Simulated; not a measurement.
# MnIr: parallel and opposed starts

Aim: find out whether MnIr carries moments, and which collinear order costs least.

Method: PBEsol; plane-wave spin-polarised DFT, collinear, default PAW files, self-consistent single point.

## Step 1: Set-up

The structure is trigonal, space group R-3m (No. 166). Conventional cell: a = 2.649 Å, b = 2.649 Å, c = 12.720 Å, α = 90.00°, β = 90.00°, γ = 120.00°. Mn has 6 Ir at 2.61 Å and 6 Mn at 2.65 Å nearest. Nearest to Ir lie 6 Mn at 2.61 Å and 6 Ir at 2.65 Å. Farther neighbours are not listed.

As a file:

```cif
data_structure
_symmetry_space_group_name_H-M 'P 1'
_symmetry_Int_Tables_number 1
_cell_length_a 4.5073
_cell_length_b 4.5073
_cell_length_c 4.5073
_cell_angle_alpha 34.180
_cell_angle_beta 34.180
_cell_angle_gamma 34.180
_cell_volume 25.77
loop_
_atom_site_label
_atom_site_type_symbol
_atom_site_fract_x
_atom_site_fract_y
_atom_site_fract_z
_atom_site_occupancy
Mn1 Mn 0.50000 0.50000 0.50000 1
Ir2 Ir 0.00000 0.00000 0.00000 1
```

## Step 2: Start 1: ferro +

A self-consistent run from these starting moments shows which magnetic state they lead to.

All moments start parallel, the simplest order.

Input file input.yaml:

```yaml
crystal:
  lattice:
    - [1.3245967099, 0.764756267, 4.2398614195]
    - [-1.3245967099, 0.764756267, 4.2398614195]
    - [0.0, -1.5295125341, 4.2398614195]
  atoms:
    - { symbol: Mn, position: [0.5, 0.5, 0.5], spin: 3.5 }
    - { symbol: Ir, position: [0.0, 0.0, 0.0] }
magnetization:
  spin_polarized: true
kpoints:
  mp_grid: { grid: [16, 16, 16] }
hamiltonian:
  xc: pbesol
scf:
  occupations: { method: fermi_dirac, width: 0.05 }
checkpoint:
  write: ground.run
  compress: false
  write_wavefunctions: false
  write_every: 100000
output:
  write_density: true
  write_potential: true
  elf: true
  volumetric_format: npy
```

The run is started by

```sh
$ dft run input.yaml --threads 2 --pin off --max-ram 5120MiB --backend cpu --events-out ev --progress --plain --runs-dir out
```

Numbers of over 12 decimals in the logs are rounded to 6 here.

The program printed:

```text
basis.fft_grid_basis auto: the FFT boxes are laid along the combinations [[1, -1, 0], [0, 1, 0], [0, -1, 1]] of the cell's own vectors, 2.649, 4.507 and 2.649 Å long. The dense box has 18×32×18 points. Along the cell's own vectors, as sized, it would have 32×32×32, 3.16 times as many. Of the 12 symmetry operations that the crystal satisfies within crystal.symmetry.tolerance (time reversal apart; of a slab, those that [...]
Engine: dft, aarch64-unknown-linux-gnu
Pseudopotentials: kind: paw
Pseudopotential: Mn, paw, valence charge 15, recommended cutoff 420 eV (normal), Mn.paw
Pseudopotential: Ir, paw, valence charge 17, recommended cutoff 420 eV (normal), Ir.paw
Functional definition: PBEsol
  exchange = pbesol_x
  correlation = pbesol_c
Crystal: 2 atoms, lattice volume = 25.770 Å³
Basis set: ecut = 420 eV, 525 PW (Γ), FFT grids on a1−a2, a2, −a2+a3
Bands: 22, of which v1, the nominal top of the filled ones, is band 16 counted from 1 (15 counted from 0)
Symmetry: 12 space group operations
Space group: R-3m (ITA 166), of the structure as read, at distance tolerance 3.0e-5 Å
Magnetic group: BNS 166.97 (UNI 1327), of the structure as read, at distance tolerance 3.0e-5 Å
k-points: 417 of 4096
Non-local potential: Mn, projectors of the file, l = 0: 3, l = 1: 2, l = 2: 3, l = 3: 1
Non-local potential: Ir, projectors of the file, l = 0: 3, l = 1: 2, l = 2: 2, l = 3: 1
PAW form: soft (Blöchl's): semilocal exchange-correlation on the pseudo side does not see the compensation charge
PAW frozen core: Mn, regenerated for the run's functional, and the local potential with it (the file was generated under x = pbe(κ = 0.804, μ = 0.219515), c = pbe(β = 0.066725))
PAW frozen core: Ir, regenerated for the run's functional, and the local potential with it (the file was generated under x = pbe(κ = 0.804, μ = 0.219515), c = pbe(β = 0.066725))
PAW one-centre angular grid: Mn, 590 points (default); XC on 64 Gauss nodes
PAW one-centre angular grid: Ir, 590 points (default); XC on 64 Gauss nodes
Initial density: superposition of atomic densities (chi_scale 0.1, normalization cell)
Starting moments: Σ|m| = 3.5 μB on 1 of 2 sites
Initial wavefunctions: pseudopotential atomic-orbital guess
Functional: x = pbesol(κ = 0.804, μ = 0.123457), c = pbesol(β = 0.046)
SCF iter   1: F=—  HF=-15669.426800 eV  |F-HF|=—  |Δ(HF+E_count)|=         —  Δρ=2.02e-1 (↑2.02e-1 ↓1.07e-1)  dr2=2.61e0  dr2_m=5.39e0  M=1.167 μB ∫|m|=1.307 μB  β_m=0.30  ethr=3.10e-3  ⟨swp⟩=4.4  Hψ=68560  notcnv=0
Mixer restart at iter 1: flushing history
preconditioner: auto → none  [metal: Δε(μ)=0.003 eV  Ē_g=8.604 eV  σ=0.050 eV  W_gap=0.02  n_scr=8 (ndim 8)  ℏωp=29.3 eV  f_vac=0.000  D(μ)=1.76/eV (n_scr^D=22)  sad-step TF]
SCF iter   2: F=—  HF=-15667.699723 eV  |F-HF|=—  |Δ(HF+E_count)|=    1.73e0  Δρ=9.64e-2 (↑9.64e-2 ↓8.27e-2)  dr2=6.48e-1  dr2_m=1.78e0  M=1.368 μB ∫|m|=1.553 μB  β_m=0.46  ethr=3.10e-3  ⟨swp⟩=2.3  Hψ=34072  notcnv=0  defer=379
SCF iter   3: F=—  HF=-15668.671071 eV  |F-HF|=—  |Δ(HF+E_count)|=   9.71e-1  Δρ=1.08e-1 (↑1.08e-1 ↓3.10e-2)  dr2=5.95e0  dr2_m=6.88e-1  M=1.183 μB ∫|m|=1.287 μB  β_m=0.34  ethr=2.02e-3  ⟨swp⟩=3.5  Hψ=40647  notcnv=0  defer=378
SCF iter   4: F=—  HF=-15667.744517 eV  |F-HF|=—  |Δ(HF+E_count)|=   9.27e-1  Δρ=2.33e-2 (↑9.63e-3 ↓2.33e-2)  dr2=1.03e-1  dr2_m=5.32e-2  M=1.362 μB ∫|m|=1.527 μB  β_m=0.40  ethr=2.02e-3  ⟨swp⟩=3.6  Hψ=40803  notcnv=0  defer=313
SCF iter   5: F=—  HF=-15667.890594 eV  |F-HF|=—  |Δ(HF+E_count)|=   1.46e-1  Δρ=3.93e-3 (↑3.93e-3 ↓3.69e-3)  dr2=1.61e-2  dr2_m=2.64e-4  M=1.288 μB ∫|m|=1.430 μB  β_m=0.70  ethr=3.23e-4  ⟨swp⟩=2.9  Hψ=34901  notcnv=0  defer=320
SCF iter   6: F=—  HF=-15667.907028 eV  |F-HF|=—  |Δ(HF+E_count)|=   1.64e-2  Δρ=3.58e-3 (↑3.58e-3 ↓1.91e-3)  dr2=7.74e-3  dr2_m=2.83e-4  M=1.278 μB ∫|m|=1.408 μB  β_m=0.83  ethr=5.03e-5  ⟨swp⟩=2.0  Hψ=25321  notcnv=0  defer=320
SCF iter   7: F=—  HF=-15667.906786 eV  |F-HF|=—  |Δ(HF+E_count)|=   2.42e-4  Δρ=1.35e-3 (↑1.35e-3 ↓1.15e-3)  dr2=1.54e-3  dr2_m=5.38e-6  M=1.267 μB ∫|m|=1.389 μB  β_m=0.72  ethr=2.42e-5  ⟨swp⟩=2.1  Hψ=26799  notcnv=0  defer=320
SCF iter   8: F=—  HF=-15667.906830 eV  |F-HF|=—  |Δ(HF+E_count)|=   4.45e-5  Δρ=2.84e-4 (↑2.84e-4 ↓1.99e-4)  dr2=5.27e-5  dr2_m=1.04e-6  M=1.271 μB ∫|m|=1.394 μB  β_m=0.82  ethr=4.82e-6  ⟨swp⟩=2.0  Hψ=23431  notcnv=0  defer=316
SCF iter   9: F=—  HF=-15667.906828 eV  |F-HF|=—  |Δ(HF+E_count)|=   2.80e-6  Δρ=2.86e-5 (↑2.86e-5 ↓2.44e-5)  dr2=1.27e-7  dr2_m=1.16e-7  M=1.272 μB ∫|m|=1.396 μB  β_m=0.89  ethr=1.65e-7  ⟨swp⟩=2.0  Hψ=21046  notcnv=0  defer=316
SCF iter  10: F=—  HF=-15667.906828 eV  |F-HF|=—  |Δ(HF+E_count)|=   4.84e-8  Δρ=1.15e-5 (↑1.15e-5 ↓5.50e-6)  dr2=2.41e-8  dr2_m=1.22e-8  M=1.272 μB ∫|m|=1.395 μB  β_m=0.86  ethr=3.97e-10  ⟨swp⟩=2.2  Hψ=29989  notcnv=0  defer=316
SCF iter  11: F=-15667.906828 eV  HF=-15667.906828 eV  |F-HF|=9.06e-8  |Δ(HF+E_count)|=   8.98e-9  Δρ=9.40e-6 (↑9.40e-6 ↓6.48e-6)  dr2=9.68e-8  dr2_m=5.91e-10  M=1.272 μB ∫|m|=1.395 μB  ethr=7.53e-11  ⟨swp⟩=2.6  Hψ=52607  notcnv=0
SCF 1 converged in 11 iterations: F = -15667.906828 eV  dr2 = 9.68e-8
  greatest PAW one-centre occupation: 1.000 electrons in one spin orbital (limit 2), on the Mn atom at site 0 (counted from 0), in its partial waves of l = 0
SCF converged after 11 iterations
Magnetization: 1.2721 μB (16.6360 up, 15.3640 down)
Absolute magnetization: 1.3974 μB (∫|ρ↑−ρ↓|, with the PAW one-centre terms)
Spin contamination: 0.0545 ħ² per cell (⟨S²⟩ above its minimum at these occupations)
Per-site moments (μB) at R_I (Å): [(1.280334, 1.078316), (-0.032865, 1.078316)]
Free energy (F): -15667.906828 eV
Harris-Foulkes:  -15667.906828 eV  (|F-HF|=9.06e-8)
Internal energy: -15667.891232 eV  (E = F + TS)
E sigma→0 (E₀):  -15667.899030 eV
Entropy (-TS):   -0.015596 eV (-7.798 meV/atom)
Fermi energy:    22.387027 eV
--- Per-component energies (eV) ---
  E_band       = -265.025220
  E_kinetic    = 929.086262
  E_local      = -2720.272667  (includes V_loc(G=0)·N_el)
  E_nonlocal   = 315.915488
  E_hartree    = 1092.677859
  E_xc         = -380.717270
  E_vxc        = -446.592118  (∫ρ·V_xc dr)
  E_paw        = -10356.678666  (= ΣΔE_a)
  E_vpaw       = -528.524025  (= ΣTr[D̂ρ^β])
  E_aug_tail   = 0.000035  (compensation charges beyond the density's cutoff)
  E_ewald      = -4548.337208
  E_core_change = 0.434935  (= ΣΔE_core)
  E_smearing   = -0.015596  (= −TS)
  E_closure    = 0.000000  (closes the sum)
  Σ components = -15667.906828   (vs F -15667.906828, Δ=0.00e0)
--- Band table (eV; the first three rows and the last of 834) ---
  k-point 0 ↑: bands = [... 12 lower, 20.2625, 20.2625, 20.3179, 21.7893, 21.7893, 22.2363, 23.4207, 23.4207, ... 2 higher]
  k-point 1 ↑: bands = [... 12 lower, 20.0831, 20.2975, 20.3619, 21.6659, 21.7362, 21.8083, 23.3712, 24.1837, ... 2 higher]
  k-point 2 ↑: bands = [... 12 lower, 19.5590, 20.3942, 20.4744, 21.0625, 21.5542, 21.8736, 23.2337, 25.3973, ... 2 higher]
  k-point 416 ↓: bands = [... 12 lower, 18.9470, 21.0078, 21.8810, 21.8810, 22.0831, 22.0831, 23.3289, 23.3289, ... 2 higher]
```

Run time: 20 s. Hardware: 2 threads of Arm Neoverse V2, shared host; peak memory 0.61 GiB; 38 s of CPU time.

Site moment by atom:

```
atom  site moment (μB)
 Mn1              1.28
 Ir2             -0.03
```

The run ends ferromagnetic, with moments up to 1.28 μB.

Spin density in the ac plane of the conventional cell at fractional y = 0.000, with atoms of Mn and Ir within 0.2 Å of it.

Values in e/Å³, 24 rows by 16 columns, each cell a mean:
```
0.0 0.0 0.0 0.0 0.0 0.0 0.0 0.0 0.0 0.0 0.0 0.0 0.0 0.0 0.0 0.0
0.0 0.0 0.0 0.0 0.0 0.0 0.0 0.0 0.0 0.0 0.0 0.0 0.0 0.0 0.0 0.0
0.0 0.0 0.0 0.0 0.0 0.0 0.0 0.1 0.1 0.1 0.0 0.0 0.0 0.0 0.0 0.0
0.0 0.0 0.0 0.0 0.0 0.0 0.1 0.1 0.1 0.1 0.1 0.0 0.0 0.0 0.0 0.0
0.0 0.0 0.0 0.0 0.0 0.0 0.1 0.1 0.1 0.1 0.1 0.0 0.0 0.0 0.0 0.0
0.0 0.0 0.0 0.0 0.0 0.0 0.0 0.0 0.0 0.0 0.0 0.0 0.0 0.0 0.0 0.0
0.0 0.0 0.0 0.0 0.0 0.0 0.0 0.0 0.0 0.0 0.0 0.0 0.0 0.0 0.0 0.0
0.0 0.0 0.0 0.0 0.0 0.0 0.0 0.0 0.0 0.0 0.0 0.0 0.0 0.0 0.0 0.0
0.0 0.0 0.0 0.0 0.0 0.0 0.0 0.0 0.0 0.0 0.0 0.0 0.0 0.0 0.0 0.0
0.0 0.0 0.0 0.0 0.0 0.0 0.0 0.0 0.0 0.0 0.0 0.0 0.0 0.0 0.0 0.0
0.2 0.2 0.2 0.1 0.1 0.0 0.0 0.0 0.0 0.0 0.0 0.0 0.1 0.1 0.2 0.2
2.0 1.7 1.1 0.5 0.2 0.1 0.0 0.0 0.0 0.0 0.0 0.1 0.2 0.5 1.1 1.7
1.3 1.1 0.8 0.4 0.2 0.1 0.0 0.0 0.0 0.0 0.0 0.1 0.2 0.4 0.8 1.1
0.1 0.1 0.1 0.1 0.0 0.0 0.0 0.0 0.0 0.0 0.0 0.0 0.0 0.1 0.1 0.1
0.0 0.0 0.0 0.0 0.0 0.0 0.0 0.0 0.0 0.0 0.0 0.0 0.0 0.0 0.0 0.0
0.0 0.0 0.0 0.0 0.0 0.0 0.0 0.0 0.0 0.0 0.0 0.0 0.0 0.0 0.0 0.0
0.0 0.0 0.0 0.0 0.0 0.0 0.0 0.0 0.0 0.0 0.0 0.0 0.0 0.0 0.0 0.0
0.0 0.0 0.0 0.0 0.0 0.0 0.0 0.0 0.0 0.0 0.0 0.0 0.0 0.0 0.0 0.0
0.0 0.0 0.0 0.0 0.0 0.0 0.0 0.0 0.0 0.0 0.0 0.0 0.0 0.0 0.0 0.0
0.0 0.0 0.0 0.0 0.0 0.1 0.1 0.1 0.1 0.1 0.1 0.1 0.0 0.0 0.0 0.0
0.0 0.0 0.0 0.0 0.0 0.0 0.1 0.1 0.1 0.1 0.1 0.0 0.0 0.0 0.0 0.0
0.0 0.0 0.0 0.0 0.0 0.0 0.0 0.0 0.0 0.0 0.0 0.0 0.0 0.0 0.0 0.0
0.0 0.0 0.0 0.0 0.0 0.0 0.0 0.0 0.0 0.0 0.0 0.0 0.0 0.0 0.0 0.0
0.0 0.0 0.0 0.0 0.0 0.0 0.0 0.0 0.0 0.0 0.0 0.0 0.0 0.0 0.0 0.0
```
Columns run along a (2.6 Å), rows up along c (12.7 Å), edges of the conventional cell, whose origin can differ from the input's. Atoms in or near the plane, at fractional coordinates: Mn at (0.00, 0.50), Ir at (0.00, 0.00).

Valence density in the ac plane of the conventional cell at fractional y = 0.000, with atoms of Mn and Ir within 0.2 Å of it. It is the smooth field of the valence electrons, not physical close to the nuclei.

Ten steps, logarithmic in the rise over the least value, from '0' (0 e/Å³) to '9' (22 e/Å³), each cell a mean:
```
7776532111235677
4443211101112344
1111111111111111
0001122333221100
0000112232211000
0000011111110000
0001122222221100
1112234444432211
1111233444332111
1111111121111111
5543210000012345
9987421000124789
9876421000124678
3322111000111223
1111122222221111
1112234444432211
1111233444332111
0000111222111000
0000011111110000
0000122333221000
0001112232211100
1111111111111111
6554321111123455
8777542212245777
```
Columns run along a (2.6 Å), rows up along c (12.7 Å), edges of the conventional cell, whose origin can differ from the input's. Atoms in or near the plane, at fractional coordinates: Mn at (0.00, 0.50), Ir at (0.00, 0.00).

ELF in the ac plane of the conventional cell at fractional y = 0.000, with atoms of Mn and Ir within 0.2 Å of it. It is the smooth field of the valence electrons, not physical close to the nuclei.

Ten even steps from '0' (0.18) to '9' (0.82), each cell a mean:
```
5666531222235676
3333221111122333
3322100000001223
3321000010000122
1110000000000011
0111111111111110
1111112222211111
2211123443321112
2221122333221122
1111122222221111
3221001221100122
9985200111002589
8764100111001467
1110011222110001
2222222222222222
2221123444321122
1111122333321111
1111112222221111
1110000000000011
2210000110000012
3321000000000123
2222210000012222
5544321222123445
4577532222135765
```
Columns run along a (2.6 Å), rows up along c (12.7 Å), edges of the conventional cell, whose origin can differ from the input's. Atoms in or near the plane, at fractional coordinates: Mn at (0.00, 0.50), Ir at (0.00, 0.00).

## Step 3: Order 2, typed as antiferro q=(0,0,1/2) +−

Wavevectors q are in fractions of the reciprocal vectors of the first cell as typed.

Opposed moments come next; the k mesh has the same density, so that energies compare.

This order needs a doubled cell of 4 atoms.

input.yaml, the sections that differ from step 2:

```yaml
crystal:
  lattice:
    - [1.3245967099, 0.764756267, 4.2398614195]
    - [-1.3245967099, 0.764756267, 4.2398614195]
    - [0.0, -3.0590250682, 8.479722839]
  atoms:
    - { symbol: Mn, position: [0.5, 0.5, 0.25], spin: 3.5 }
    - { symbol: Mn, position: [0.5, 0.5, 0.75], spin: -3.5 }
    - { symbol: Ir, position: [0.0, 0.0, 0.0] }
    - { symbol: Ir, position: [0.0, 0.0, 0.5] }
kpoints:
  mp_grid: { grid: [16, 16, 8] }
# magnetization, hamiltonian, scf, checkpoint: as in step 2
# output: removed
```

The program printed:

```text
[...]
Crystal: 4 atoms, lattice volume = 51.539 Å³
Basis set: ecut = 420 eV, 1027 PW (Γ), FFT grids on a1−a2, a2, −a1−a2+a3
Bands: 43, of which v1, the nominal top of the filled ones, is band 32 counted from 1 (31 counted from 0)
Symmetry: 4 space group operations
[...]
k-points: 554 of 2048
[...]
Starting moments: Σ|m| = 7 μB on 2 of 4 sites
Starting magnetic order: antiferromagnet; a translation exchanges its spin sublattices: spin-degenerate at every k-point
[...]
SCF iter   1: F=—  HF=-31338.209285 eV  |F-HF|=—  |Δ(HF+E_count)|=         —  Δρ=1.25e-1 (↑1.25e-1 ↓1.25e-1)  dr2=4.58e0  dr2_m=6.06e0  M=0.000 μB ∫|m|=3.649 μB  β_m=0.30  ethr=3.10e-3  ⟨swp⟩=4.7  Hψ=76273  notcnv=0  defer=273
[...]
spin=Collinear: Kerker preconditioning applied to the charge; magnetization (m = ρ↑ − ρ↓) channel mixes plain (no charge-response kernel on spin).
SCF iter   2: F=—  HF=-31335.297208 eV  |F-HF|=—  |Δ(HF+E_count)|=    2.91e0  Δρ=4.70e-2 (↑4.70e-2 ↓4.70e-2)  dr2=9.73e-1  dr2_m=8.33e-1  M=0.000 μB ∫|m|=4.610 μB  β_m=0.37  ethr=3.10e-3  ⟨swp⟩=2.9  Hψ=39608  notcnv=0  defer=1486
[...]
SCF iter  12: F=-31336.055235 eV  HF=-31336.055235 eV  |F-HF|=4.05e-9  |Δ(HF+E_count)|=  2.73e-10  Δρ=1.36e-6 (↑1.36e-6 ↓1.36e-6)  dr2=4.49e-9  dr2_m=7.30e-11  M=0.000 μB ∫|m|=4.891 μB  ethr=8.33e-11  ⟨swp⟩=1.4  Hψ=51448  notcnv=0
SCF 1 converged in 12 iterations: F = -31336.055235 eV  dr2 = 4.49e-9
[...]
SCF converged after 12 iterations
Magnetization: 0.0000 μB (32.0000 up, 32.0000 down)
Absolute magnetization: 4.8989 μB (∫|ρ↑−ρ↓|, with the PAW one-centre terms)
[...]
Per-site moments (μB) at R_I (Å): [(2.291206, 1.078316), (-2.291206, 1.078316), (1.1280285771759896e-16, 1.078316), (-1.2334685398185492e-16, 1.078316)]
Free energy (F): -31336.055235 eV
[...]
Internal energy: -31336.020601 eV  (E = F + TS)
E sigma→0 (E₀):  -31336.037918 eV
Entropy (-TS):   -0.034634 eV (-8.658 meV/atom)
Fermi energy:    22.502026 eV
[...]
```

Wall time 53 s (2 threads); peak memory 1.5 GiB.

Site moment by atom:

```
atom  site moment (μB)
 Mn1              2.29
 Mn2             -2.29
 Ir3              0.00
 Ir4              0.00
```

The run ends antiferromagnetic, with moments up to 2.29 μB, 60.4 meV an atom below the first run in free energy.

(Continued in part 2 of 2.)

[Logs and program files are shortened in this print: banners, set-up blocks, solver, clock and traceback lines can be left out without a mark of their own.]

[Logs are printed without paths, hosts, clocks, repeated set-up lines and the standing remarks that a program may print on its own settings, such as how far it seeks lower states.]

[Hosts, paths, dates, database ids (printed as entryN), source tags and the programs' standing remarks are cut or masked in the printed files.]

[Where a cell is said to come from a database of computed structures, the database is the Materials Project.]
